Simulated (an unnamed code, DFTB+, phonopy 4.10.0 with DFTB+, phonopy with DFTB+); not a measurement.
# BeS (F-43m): cheap methods against DFT phonons, part 3 of 4

Wanted: phonons of BeS (F-43m) from tight binding beside DFT.

unnamed code; DFT LDA, scalar-relativistic, plane waves, PAW (first level; the others are named where they enter).

So far, highest frequency (cm⁻¹): step 5 (linear response in the unnamed code, LDA) 676; step 7 (from forces to phonons, DFTB+ GFN1-xTB) 792.

The database entry behind the starting cell differs from later determinations by our own check (0.1 to 0.3 % short, probably kX units), so it need not match the best structure at ambient conditions.

**8. Side by side: unnamed-code LDA and DFTB+ GFN1-xTB**

Modes are matched by rank at each shared wavevector, so modes of unlike symmetry can be paired where their order differs.

Numbers from this step:

```yaml
root_mean_square_difference: 107.7 cm⁻¹
largest_difference: 164.0 cm⁻¹
```

The 12 of 21 modes that differ most. Frequencies side by side:

```
q (reciprocal lattice)  mode  unnamed LDA (cm⁻¹)  DFTB+ GFN1-xTB (cm⁻¹)
                 0 0 0     4              592.9                  690.2
                 0 0 0     5              592.9                  690.2
                 0 0 0     6              592.9                  690.2
            0 0 0.3333     4                577                  727.7
            0 0 0.3333     5                577                  727.7
            0 0 0.3333     6              645.6                    763
       0 0.3333 0.3333     4              550.2                  678.7
       0 0.3333 0.3333     5              550.2                  678.7
       0 0.3333 0.3333     6              675.6                  764.2
      0 0.3333 -0.3333     4                553                  692.2
      0 0.3333 -0.3333     5              558.9                  722.9
      0 0.3333 -0.3333     6              611.9                    733
```

Differences on the mesh leave out the acoustic modes at Γ and count each listed wavevector once.

The largest difference on the solved modes is 164.0 cm⁻¹, 24 % of the first level's highest frequency, between 559 and 723 cm⁻¹ as paired by rank.

**9. Relaxing the cell, DFTB+ GFN1-xTB**

A level has its own equilibrium cell, which is sought here; levels that aren't relaxed below take the first one's cell. 

relax.py reads:

```python
import os
import numpy as np
from ase.io import read, write
from ase.units import Rydberg
from ase.calculators.dftb import Dftb
from ase.constraints import FixSymmetry
from ase.optimize import BFGS
from ase.filters import FrechetCellFilter

def calculator(label):
    return Dftb(label=label, directory=label, kpts={'size': (8, 8, 8), 'gamma': True}, Hamiltonian_='xTB', Hamiltonian_Method='GFN1-xTB', Hamiltonian_SCCTolerance=1e-8, Hamiltonian_MaxSCCIterations=200, Hamiltonian_Filling='Fermi { Temperature [K] = 300 }', Hamiltonian_Mixer='Broyden { MixingParameter = 0.1 }')

atoms = read('POSCAR')
atoms.set_constraint(FixSymmetry(atoms))
atoms.calc = calculator('relax')
opt = BFGS(FrechetCellFilter(atoms), trajectory='relax.traj')
if not opt.run(fmax=0.002, steps=60):
    raise RuntimeError('relaxation not converged')
print('cell', atoms.cell.cellpar().round(4), 'volume per atom', round(atoms.get_volume() / len(atoms), 4))
atoms.set_constraint()
if not os.environ.get('OMPI_COMM_WORLD_RANK', '0').strip('0'):
    write('POSCAR_relaxed', atoms, format='vasp', direct=True, parallel=False)
```

POSCAR reads:

```
Be S 
 1.0000000000000000
    -2.3982014681999999    0.0000000000000000    2.3982014681999999
     0.0000000000000000    2.3982014681999999    2.3982014681999999
    -2.3982014681999999    2.3982014681999999    0.0000000000000000
 Be  S  
   1   1
Direct
 -0.0000000000000000  0.0000000000000000 -0.0000000000000000
  0.2500000000000000  0.2500000000000000  0.2500000000000000
```

On the command line:

```sh
OMP_NUM_THREADS=2 python relax.py
```

The log of the run:

```text
[clock times left out]
Step          Energy          fmax
BFGS:    0     -125.749010        0.222801
BFGS:    1     -125.750652        0.114016
BFGS:    2     -125.751268        0.002471
BFGS:    3     -125.751269        0.000038
cell [ 3.4028  3.4028  3.4028 60.     60.     60.    ] volume per atom 13.93
```

Step by step:

```
step  energy less that of the first step (eV)  volume (Å³)
   1                                   0.0000        27.59
   2                                  -0.0016        27.72
   3                                  -0.0023        27.86
   4                                  -0.0023        27.86
```

```
conventional cell, symmetrised  before  after  change
                         a (Å)   4.796  4.812  +0.3 %
                         b (Å)   4.796  4.812  +0.3 %
                         c (Å)   4.796  4.812  +0.3 %
              volume (Å³/atom)   13.79  13.93  +1.0 %
```

The relaxed structure:

```xyz
2
Lattice="-2.4061 0.0000 2.4061 0.0000 2.4061 2.4061 -2.4061 2.4061 0.0000" Properties=species:S:1:pos:R:3 pbc="T T T"
Be    0.0000    0.0000    0.0000
S    -1.2031    1.2031    1.2031
```

Worked out from the results:

| Quantity | Value |
| --- | --- |
| volume per atom | 13.93 Å³ |

Its volume is 1.0 % above that of the first level.

**10. Displaced cells, DFTB+ GFN1-xTB (own cell)**

forces.py reads:

```python
import os
import numpy as np
from ase.io import read, write
from ase.units import Rydberg
from ase.calculators.dftb import Dftb
from glob import glob

def calculator(label):
    return Dftb(label=label, directory=label, kpts={'size': (3, 3, 3), 'gamma': True}, Hamiltonian_='xTB', Hamiltonian_Method='GFN1-xTB', Hamiltonian_SCCTolerance=1e-8, Hamiltonian_MaxSCCIterations=200, Hamiltonian_Filling='Fermi { Temperature [K] = 300 }', Hamiltonian_Mixer='Broyden { MixingParameter = 0.1 }')

forces = []
for name in sorted(glob('POSCAR-*')):
    atoms = read(name, format='vasp')
    atoms.calc = calculator(name.replace('POSCAR', 'disp'))
    forces.append(atoms.get_forces())
    print(name, 'energy', round(atoms.get_potential_energy(), 6), 'eV  largest force', round(float(abs(forces[-1]).max()), 5), 'eV/A', flush=True)
np.save('forces.npy', np.array(forces))
```

POSCAR reads:

```
Be S 
 1.0000000000000000
    -2.4061197999999995    0.0000000000000000    2.4061197999999995
     0.0000000000000000    2.4061197999999995    2.4061197999999999
    -2.4061197999999995    2.4061197999999995    0.0000000000000000
 Be  S  
   1   1
Direct
 -0.0000000000000000  0.0000000000000000  0.0000000000000000
  0.2500000000000000  0.2500000000000001  0.2500000000000000
```

displace.py reads:

```python
import phonopy
from phonopy.interface.calculator import read_crystal_structure, write_supercells_with_displacements
cell, info = read_crystal_structure('POSCAR', interface_mode='vasp')
ph = phonopy.Phonopy(cell, supercell_matrix=[3, 3, 3], primitive_matrix='P')
ph.generate_displacements(distance=0.01)
write_supercells_with_displacements('vasp', ph.supercell, ph.supercells_with_displacements)
ph.save('phonopy_disp.yaml')
print(len(ph.supercells_with_displacements), 'displaced supercells of', len(ph.supercell), 'atoms')
```

On the command line:

```sh
python displace.py
OMP_NUM_THREADS=2 python forces.py
```

The log of the run:

```text
POSCAR-001 energy -3395.284254 eV  largest force 0.11139 eV/A
POSCAR-002 energy -3395.284226 eV  largest force 0.11537 eV/A
```

The largest force component is 0.12 eV/Å.

**11. Force constants by phonopy, DFTB+ GFN1-xTB (own cell)**

phonons.py reads:

```python
import numpy as np
import phonopy

ph = phonopy.load('phonopy_disp.yaml', produce_fc=False, is_nac=False)
f = np.load('forces.npy')
ph.forces = f - f.mean(axis=1, keepdims=True)
ph.produce_force_constants()
ph.symmetrize_force_constants()
ph.run_mesh([3, 3, 3], is_gamma_center=True)
m = ph.get_mesh_dict()
for q, w, x in zip(m['qpoints'], m['weights'], m['frequencies']):
    print('q', np.round(q, 4), 'weight', w, 'THz', np.round(x, 3))
ph.run_mesh([15, 15, 15], is_gamma_center=True)
ph.run_thermal_properties(temperatures=[100, 300], cutoff_frequency=0.05)
for t, F, S, C in zip(*ph.thermal_properties.thermal_properties):
    print(f'T {t:.0f} K  F {F:.3f} kJ/mol  S {S:.3f} J/K/mol  Cv {C:.3f} J/K/mol')
```

On the command line:

```sh
python phonons.py
```

The log of the run:

```text
<dir> DeprecationWarning: get_mesh_dict() is deprecated. Use the mesh property to access the Mesh result object; its qpoints, weights, frequencies, eigenvectors, and group_velocities attributes replace the dict keys.
  m = ph.get_mesh_dict()
q [0. 0. 0.] weight 1 THz [-0.     0.     0.    20.123 20.123 20.123]
q [0.3333 0.     0.    ] weight 8 THz [ 6.977  6.977 11.711 21.671 21.671 22.872]
q [0.3333 0.3333 0.    ] weight 6 THz [ 8.124  8.124 11.679 19.824 19.824 22.898]
q [-0.3333  0.3333  0.    ] weight 12 THz [ 8.835 11.382 11.629 20.329 21.56  21.912]
T 100 K  F 18.407 kJ/mol  S 2.132 J/K/mol  Cv 6.354 J/K/mol
T 300 K  F 16.165 kJ/mol  S 21.371 J/K/mol  Cv 30.789 J/K/mol
```

Numbers from this step:

| Quantity | Value |
| --- | --- |
| mean frequency | 514.3 cm⁻¹ |
| Debye temperature (second moment) | 1029 K |
| logarithmic mean frequency | 467.5 cm⁻¹ |
| highest optical zone-centre mode (no LO-TO term) | 671.2 cm⁻¹ |
| lowest optical zone-centre mode | 671.2 cm⁻¹ |
| lowest mode on the q mesh (acoustic ones at the zone centre apart) | 232.7 cm⁻¹ |
| zero-point energy per atom | 95.63 meV |
| heat capacity at 300 K | 15.40 J/(mol atoms K) |
| vibrational entropy at 300 K | 10.70 J/(mol atoms K) |

No LO-TO term; unit eigenvectors of the mass-weighted matrix. The modes at Γ (shares of kinetic energy by element, %):

```
mode  frequency (cm⁻¹)  symmetry  Be %  S %
   1               0.0        T2    22   78
   2               0.0        T2    22   78
   3               0.0        T2    22   78
   4             671.2        T2    78   22
   5             671.2        T2    78   22
   6             671.2        T2    78   22
```

Frequencies (cm⁻¹) at each irreducible wavevector; negative means imaginary. Frequencies by wavevector:

```
   q (fractions)  star  mode 1  mode 2  mode 3  mode 4  mode 5  mode 6
           0 0 0     1       0       0       0   671.2   671.2   671.2
      0.3333 0 0     8   232.7   232.7   390.6   722.9   722.9   762.9
 0.3333 0.3333 0     6     271     271   389.6   661.3   661.3   763.8
-0.3333 0.3333 0    12   294.7   379.7   387.9   678.1   719.2   730.9
```

Phonopy, no LO-TO term. The phonon branches at the labelled points (cm⁻¹):

```
    point  branch 1  branch 2  branch 3  branch 4  branch 5  branch 6
        Γ         0         0         0       671       671       671
  halfway       232       232       343       665       665       771
        X       295       295       422       659       659       713
  halfway       297       322       416       668       671       708
        U       298       368       399       685       699       706
jump to K       298       368       399       685       699       706
  halfway       236       266       347       667       730       759
        Γ         0         0         0       671       671       671
  halfway       199       199       332       705       705       731
        L       256       256       433       741       741       795
  halfway       290       328       413       704       722       752
        W       336       370       384       662       690       728
  halfway       315       328       410       659       694       702
        X       295       295       422       659       659       713
```

The phonon branches as a text plot (rows in cm⁻¹):

```
    778 |      ***            **              ********
    745 |    **   **        ******          ** ****** ****
    712 |   *       *********    ***      *****      **** *******
    679 |********      ********************            ****** **
    646 |        ******                                   *******
    613 |
    579 |
    546 |
    513 |
    480 |
    447 |                                        ***
    414 |         ********                     **   ****     ****
    381 |       **        ******             **         *****
    348 |      *        **   *  *           *          ** ****
    315 |     *       **      ** *                   *****  ****
    281 |    *   ************** * *        *       ****         *
    248 |       *              **         *   ******
    215 |   * **                 * *        **
    182 |    *                    *      * *
    149 |  *                       **     *
    116 |   *                           **
     83 | **                        *** *
     50 | *                          **
     17 |*                             *
         Γ           X  U|K            Γ         L        W     X
```

The phonon density of states has structure finer than the step of the table below, so its rows give means over 25 cm⁻¹, whole bins alone (the curve runs from -10 to 828 cm⁻¹). Peaks (cm⁻¹: height): Be 669.7: 0.0304, 727.7: 0.0281, 764.5: 0.0191; S 295.6: 0.0205, 401.0: 0.0221, 669.7: 0.00391.

Phonopy on the run's constants, 21x21x21 mesh, Gaussian sigma 6.0 cm-1. Phonon density of states against wavenumber; means over each step; values in 1/cm⁻¹/cell:

```
wavenumber (cm⁻¹)       Be        S
               25   1.1e-6   6.5e-6
               50   2.5e-5   9.1e-5
               75   6.4e-5   2.4e-4
              100   8.2e-5   3.2e-4
              125   1.6e-4   6.3e-4
              150   2.5e-4  0.00109
              175   3.5e-4  0.00167
              200   5.0e-4  0.00260
              225   7.5e-4  0.00442
              250  0.00131  0.00923
              275  0.00193   0.0156
              300  0.00199   0.0181
              325   9.9e-4   0.0114
              350   6.1e-4  0.00964
              375   4.2e-4  0.00972
              400   3.8e-4   0.0190
              425   5.1e-5  0.00627
              450   8.0e-8   1.1e-4
              475        0        0
              500        0        0
              525        0        0
              550        0        0
              575        0        0
              600        0        0
              625        0        0
              650  0.00511   6.2e-4
              675   0.0262  0.00324
              700   0.0234  0.00235
              725   0.0264  0.00234
              750   0.0163   8.9e-4
              775   0.0120   4.1e-4
              800   6.5e-4   4.4e-6
```

Harmonic thermodynamic functions per atom, summed over the density of states scaled to three modes an atom; melting is ignored. Thermodynamic functions:

```
T (K)  F_vib (meV/atom)  S (J/mol-atom/K)  C_V (J/mol-atom/K)
    0             95.63                 0                   0
   50             95.62             0.092               0.354
  100             95.38             1.074               3.182
  200             92.13             5.499               10.22
  300             83.74              10.7                15.4
  400             70.07              15.6               18.58
  500             51.58             19.97                20.5
  600             28.85             23.82                21.7
  700              2.36             27.23               22.48
  800            -27.47             30.27               23.02
  900            -60.28                33                23.4
 1000            -95.79             35.48               23.68
```

The highest mode goes from 676 cm⁻¹ in the first level to 795 cm⁻¹, in a cell 1.0 % larger.

**12. The two compared: unnamed-code LDA and DFTB+ GFN1-xTB (own cell)**

Modes are paired by rank here, not by symmetry.

Worked out from the results:

| Quantity | Value |
| --- | --- |
| root-mean-square difference | 100.2 cm⁻¹ |
| largest difference | 160.3 cm⁻¹ |

The 12 of 21 modes that differ most. Frequencies side by side:

```
q (reciprocal lattice)  mode  unnamed LDA (cm⁻¹)  DFTB+ GFN1-xTB (own cell) (cm⁻¹)
            0 0 0.3333     1              146.4                             232.7
            0 0 0.3333     2              146.4                             232.7
            0 0 0.3333     4                577                             722.9
            0 0 0.3333     5                577                             722.9
            0 0 0.3333     6              645.6                             762.9
       0 0.3333 0.3333     4              550.2                             661.3
       0 0.3333 0.3333     5              550.2                             661.3
       0 0.3333 0.3333     6              675.6                             763.8
      0 0.3333 -0.3333     1              210.8                             294.7
      0 0.3333 -0.3333     4                553                             678.1
      0 0.3333 -0.3333     5              558.9                             719.2
      0 0.3333 -0.3333     6              611.9                             730.9
```

Differences on the mesh leave out the acoustic modes at Γ and count each listed wavevector once.

The largest difference on the solved modes is 160.3 cm⁻¹, 24 % of the first level's highest frequency, between 559 and 719 cm⁻¹ as paired by rank.

**13. Displaced cells, DFTB+ GFN2-xTB**

Extended tight binding keeps a minimal basis and fitted matrix elements, to save cost against DFT; its parameters were fitted to molecules.

This step: GFN2-xTB tight binding, periodic (DFTB+ 25.1).

forces.py, as its differences from that of step 10:

```diff
@@ -8,3 +8,3 @@
 def calculator(label):
-    return Dftb(label=label, directory=label, kpts={'size': (3, 3, 3), 'gamma': True}, Hamiltonian_='xTB', Hamiltonian_Method='GFN1-xTB', Hamiltonian_SCCTolerance=1e-8, Hamiltonian_MaxSCCIterations=200, Hamiltonian_Filling='Fermi { Temperature [K] = 300 }', Hamiltonian_Mixer='Broyden { MixingParameter = 0.1 }')
+    return Dftb(label=label, directory=label, kpts={'size': (3, 3, 3), 'gamma': True}, Hamiltonian_='xTB', Hamiltonian_Method='GFN2-xTB', Hamiltonian_SCCTolerance=1e-8, Hamiltonian_MaxSCCIterations=200, Hamiltonian_Filling='Fermi { Temperature [K] = 300 }', Hamiltonian_Mixer='Broyden { MixingParameter = 0.1 }')
```

POSCAR reads:

```
Be S 
 1.0000000000000000
    -2.3982014681999999    0.0000000000000000    2.3982014681999999
     0.0000000000000000    2.3982014681999999    2.3982014681999999
    -2.3982014681999999    2.3982014681999999    0.0000000000000000
 Be  S  
   1   1
Direct
 -0.0000000000000000  0.0000000000000000 -0.0000000000000000
  0.2500000000000000  0.2500000000000000  0.2500000000000000
```

displace.py is that of step 10.

On the command line:

```sh
python displace.py
OMP_NUM_THREADS=2 python forces.py
```

The log of the run:

```text
POSCAR-001 energy -2989.642308 eV  largest force 0.09733 eV/A
POSCAR-002 energy -2989.642122 eV  largest force 0.12448 eV/A
```

The largest force components lie between 0.097 and 0.12 eV/Å.

**14. From forces to phonons, DFTB+ GFN2-xTB**

phonons.py is that of step 11.

On the command line:

```sh
python phonons.py
```

The log of the run:

```text
<dir> DeprecationWarning: get_mesh_dict() is deprecated. Use the mesh property to access the Mesh result object; its qpoints, weights, frequencies, eigenvectors, and group_velocities attributes replace the dict keys.
  m = ph.get_mesh_dict()
q [0. 0. 0.] weight 1 THz [ 0.     0.     0.    19.433 19.433 19.433]
q [0.3333 0.     0.    ] weight 8 THz [ 7.871  7.871 12.781 20.036 20.036 21.414]
q [0.3333 0.3333 0.    ] weight 6 THz [ 8.597  8.597 12.902 18.398 18.398 21.356]
q [-0.3333  0.3333  0.    ] weight 12 THz [ 9.888 11.772 12.67  18.986 19.699 20.268]
T 100 K  F 18.027 kJ/mol  S 1.518 J/K/mol  Cv 5.104 J/K/mol
T 300 K  F 16.013 kJ/mol  S 20.205 J/K/mol  Cv 31.334 J/K/mol
```

Worked out from the results:

```
mean frequency                                                     : 503.2 cm⁻¹
Debye temperature (second moment)                                  : 984 K
logarithmic mean frequency                                         : 472.3 cm⁻¹
highest optical zone-centre mode (no LO-TO term)                   : 648.2 cm⁻¹
lowest optical zone-centre mode                                    : 648.2 cm⁻¹
lowest mode on the q mesh (acoustic ones at the zone centre apart) : 262.6 cm⁻¹
zero-point energy per atom                                         : 93.59 meV
heat capacity at 300 K                                             : 15.67 J/(mol atoms K)
vibrational entropy at 300 K                                       : 10.11 J/(mol atoms K)
```

No LO-TO term; unit eigenvectors of the mass-weighted matrix. The modes at Γ (shares of kinetic energy by element, %):

```
mode  frequency (cm⁻¹)  symmetry  Be %  S %
   1               0.0        T2    22   78
   2               0.0        T2    22   78
   3               0.0        T2    22   78
   4             648.2        T2    78   22
   5             648.2        T2    78   22
   6             648.2        T2    78   22
```

Frequencies (cm⁻¹) at each irreducible wavevector; negative means imaginary. Frequencies by wavevector:

```
   q (fractions)  star  mode 1  mode 2  mode 3  mode 4  mode 5  mode 6
           0 0 0     1       0       0       0   648.2   648.2   648.2
      0.3333 0 0     8   262.6   262.6   426.3   668.3   668.3   714.3
 0.3333 0.3333 0     6   286.8   286.8   430.4   613.7   613.7   712.4
-0.3333 0.3333 0    12   329.8   392.7   422.6   633.3   657.1   676.1
```

The top of the spectrum, reached at another wavevector, goes from 676 cm⁻¹ in the first level to 750 cm⁻¹ in the same cell, which was relaxed with LDA and not with GFN2-xTB.

(Continued in part 4 of 4.)

[Host names and launcher messages were left out of these logs when they were recorded.]

[Logs are printed without paths, hosts, clocks, repeated set-up lines and the standing remarks that a program may print on its own settings, such as how far it seeks lower states.]

[Hosts, paths, dates, database ids (printed as entryN), source tags and the programs' standing remarks are cut or masked in the printed files.]
